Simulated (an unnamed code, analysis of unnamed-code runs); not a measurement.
# Mn2+ on a Ca site in CaF2: hyperfine coupling against experiment, part 2 of 2

Aim: the hyperfine coupling of the Mn2+ on a Ca site in CaF2, to be set beside the measurement. Set-up: PBE, 108-site cell, PBE lattice, 420 eV, k: the single point 1/4 1/4 1/4. The model is a cell of 108 host atoms with 1 Ca taken out and 1 Mn put in. The isotropic coupling follows from the spin density at the nucleus, the nuclear g-factor and the total spin. A larger cell tests how far the defect's images disturb the number.

unnamed code; PBE, 108-site cell, PBE lattice, 420 eV, k: the single point 1/4 1/4 1/4.

So far: Set-up; Relaxation, charge 0.

**2. Relaxation, charge 0 (continued)**

Level of this step: plane-wave PAW DFT, PBE; relaxation of all atoms of a defect supercell (unnamed code).

Step by step:

```csv
step,energy less that of the first step (eV),largest force component (eV/Å)
1,0.0000,0.2265
2,-0.0983,0.0499
3,-0.1051,0.0242
4,-0.1062,0.0061
```

The run keeps the 4 symmetry operations that it works with, so distortions that break them were not tested.

The atoms that moved most (Å):

```csv
atom,dx,dy,dz,length
F45,-0.037,-0.037,0.037,0.064
F89,0.037,0.037,-0.037,0.064
F54,-0.035,0.036,-0.036,0.062
F78,0.036,-0.035,-0.036,0.062
F80,0.035,-0.036,0.036,0.062
F56,-0.036,0.035,0.036,0.062
F92,-0.036,-0.036,-0.035,0.062
F42,0.036,0.036,0.035,0.062
```

Neighbours of Mn91 at the end:

```csv
atom,distance (Å)
F89,2.322
F45,2.322
F78,2.324
F80,2.324
F54,2.324
F56,2.324
F42,2.324
F92,2.324
```

Numbers from this step:

| Item | Value |
| --- | --- |
| free energy | -125910.0767 eV |
| total moment | 5 μB |
| integral of the absolute spin density | 5.021 μB |
| spin contamination | 0.004044 |

The relaxation ends 1.0 meV an atom lower, with a largest force component of 0.0061 eV/Å.

**3. Contact spin densities**

The relaxed structure is kept, and the final numbers are taken at the final level and k-points.

This step: plane-wave PAW DFT, PBE; single point of a defect supercell.

The input, point/input.yaml:

```yaml
crystal:
  lattice:
    - [0.0, 8.26565281, 8.26565281]
    - [8.26565281, 0.0, 8.26565281]
    - [11.02087041, 11.02087041, 0.0]
  atoms:
    - { symbol: Ca, position: [-6.0586e-05, 6.0586e-05, 0.0] }
    - { symbol: F, position: [0.083128715, 0.083384525, 0.06283557] }
[... 13 atom lines left out ...]
    - { symbol: Ca, position: [-0.001827833, 0.333262911, 0.25145439] }
[... 25 atom lines left out ...]
    - { symbol: F, position: [0.585464181, 0.252130847, 0.439176788] }
[... 2 atom lines left out ...]
    - { symbol: F, position: [0.585557852, 0.252224519, 0.68248787] }
[... 8 atom lines left out ...]
    - { symbol: F, position: [0.585474635, 0.576826682, 0.439177329] }
[... 1 atom line left out ...]
    - { symbol: F, position: [0.423173318, 0.414525365, 0.560822671] }
[... 21 atom lines left out ...]
    - { symbol: F, position: [0.910160015, 0.252141302, 0.439177329] }
[... 1 atom line left out ...]
    - { symbol: F, position: [0.747858698, 0.089839985, 0.560822671] }
[... 1 atom line left out ...]
    - { symbol: Ca, position: [0.666737089, 0.001827833, 0.74854561] }
[... 6 atom lines left out ...]
    - { symbol: F, position: [0.747775481, 0.414442148, 0.31751213] }
[... 1 atom line left out ...]
    - { symbol: Mn, position: [0.666666667, 0.333333333, 0.5], spin: 5.0 }
    - { symbol: F, position: [0.747869153, 0.414535819, 0.560823212] }
[... 7 atom lines left out ...]
    - { symbol: Ca, position: [0.666596245, 0.664838834, 0.25145439] }
[... 7 atom lines left out ...]
    - { symbol: F, position: [0.916615475, 0.916871285, 0.93716443] }
basis:
  ecutwfc: 420
  xc_grid: 2
hamiltonian:
  xc: pbe
kpoints:
  mp_grid: { grid: [1, 1, 1], shift: [0.25, 0.25, 0.25] }
magnetization:
  spin_polarized: true
  initial_magnetization: 5
  spin_locking: { lock_magnetization: hard }
scf:
  occupations: { method: fermi_dirac, width: 0.01 }
  max_iter: 120
output:
  forces: true
  efg: {}
  eigenvalues: true
checkpoint:
  read: "../relax.run"
```

On the command line:

```
> dft run input.yaml --threads 4 --pin off --max-ram 7536MiB --backend cpu --events-out ev --progress --plain --runs-dir out
```

Numbers of over 12 decimals in the logs are rounded to 6 here.

The program printed:

```text
[...]
Crystal: 108 atoms, lattice volume = 1505.914 Å³
Basis set: ecut = 420 eV, 29551 PW (Γ), exchange–correlation on 160×160×216 points (8 copies of the dense FFT grid, shifted against one another)
Bands: 545, of which v1, the nominal top of the filled ones, is band 435 counted from 1 (434 counted from 0)
Symmetry: 4 space group operations
[...]
k-points: 1
[...]
Starting moments: Σ|m| = 5 μB on 1 of 108 sites; this step starts from the density that it was given
[...]
SCF iter   1: F=—  HF=-125910.076716 eV  |F-HF|=—  |Δ(HF+E_count)|=         —  Δρ=7.29e-7 (↑7.29e-7 ↓6.58e-7)  dr2=2.07e-8  dr2_m=5.17e-10  M=5.000 μB ∫|m|=5.021 μB  β_m=0.30  ethr=7.54e-12  ⟨swp⟩=6.0  Hψ=2678  notcnv=0
[...]
atom  54  F  V_zz =    +2.116920   η = 0.0031   by run symmetry: allowed
[...]
atom  56  F  V_zz =    +2.116920   η = 0.0031   by run symmetry: allowed
[...]
atom  78  F  V_zz =    +2.116920   η = 0.0031   by run symmetry: allowed
[...]
atom  80  F  V_zz =    +2.116920   η = 0.0031   by run symmetry: allowed
[...]
atom  89  F  V_zz =    +2.126784   η = 0.0049   by run symmetry: allowed
[...]
atom  91  Mn V_zz =    -0.012681   η = 0.0519   by run symmetry: allowed
[...]
atom  92  F  V_zz =    +2.124036   η = 0.0063   by run symmetry: allowed
[...]
--- Band table (eV) ---
[...]
[key lines of the parts left out:]
SCF converged after 2 iterations
Magnetization: 5.0000 μB (437.0000 up, 432.0000 down)
Free energy (F): -125910.076716 eV
Fermi energy:    7.136325 (↑ 7.733103, ↓ 5.996114) eV
```

Wall time 40 s (4 threads of Arm Neoverse V1, shared host); peak memory 5.6 GiB.

Read from the output:

| Quantity | Value |
| --- | --- |
| free energy | -125910.0767 eV |
| total moment | 5 μB |
| integral of the absolute spin density | 5.021 μB |
| spin contamination | 0.004044 |

The largest moments in the atoms' spheres: Mn91 4.40, F45 0.02, F89 0.02, F92 0.02, F42 0.02, F78 0.02 μB.

Isotropic hyperfine couplings from the contact spin densities (Fermi contact term with core polarisation, no dipolar part), the largest:

```csv
atom,isotope,distance from the centre (Å),contact spin density (e/Å³),A (MHz)
Mn91,55Mn,0.00,-5.27,-172.6
F45,19F,2.32,0.263,32.8
F89,19F,2.32,0.263,32.8
F54,19F,2.32,0.262,32.7
F56,19F,2.32,0.262,32.7
F78,19F,2.32,0.262,32.7
F80,19F,2.32,0.262,32.7
F42,19F,2.32,0.262,32.6
F92,19F,2.32,0.262,32.6
F8,19F,4.56,0.00103,0.1
```

**4. Summary of results**

| Item | Value |
| --- | --- |
| 55Mn, isotropic | -172.6 MHz |
| integral of the absolute spin density | 5.02 μB |
| time of the whole chain | 4.5 min on 4 threads |

55Mn, isotropic: computed -172.6 MHz, measured -293.2 MHz; 120.6 MHz (41 %) smaller in size than the measurement. Only the isotropic (Fermi contact) part is computed, with core polarisation; no vibrational averaging.

[Logs are printed without paths, hosts, clocks, repeated set-up lines and the standing remarks that a program may print on its own settings, such as how far it seeks lower states.]

[Hosts, paths, dates, database ids (printed as entryN), source tags and the programs' standing remarks are cut or masked in the printed files.]

[For some hosts the program warned that the k-mesh of the response run may be too coarse for force constants and the static dielectric constant; such warnings are not shown here.]
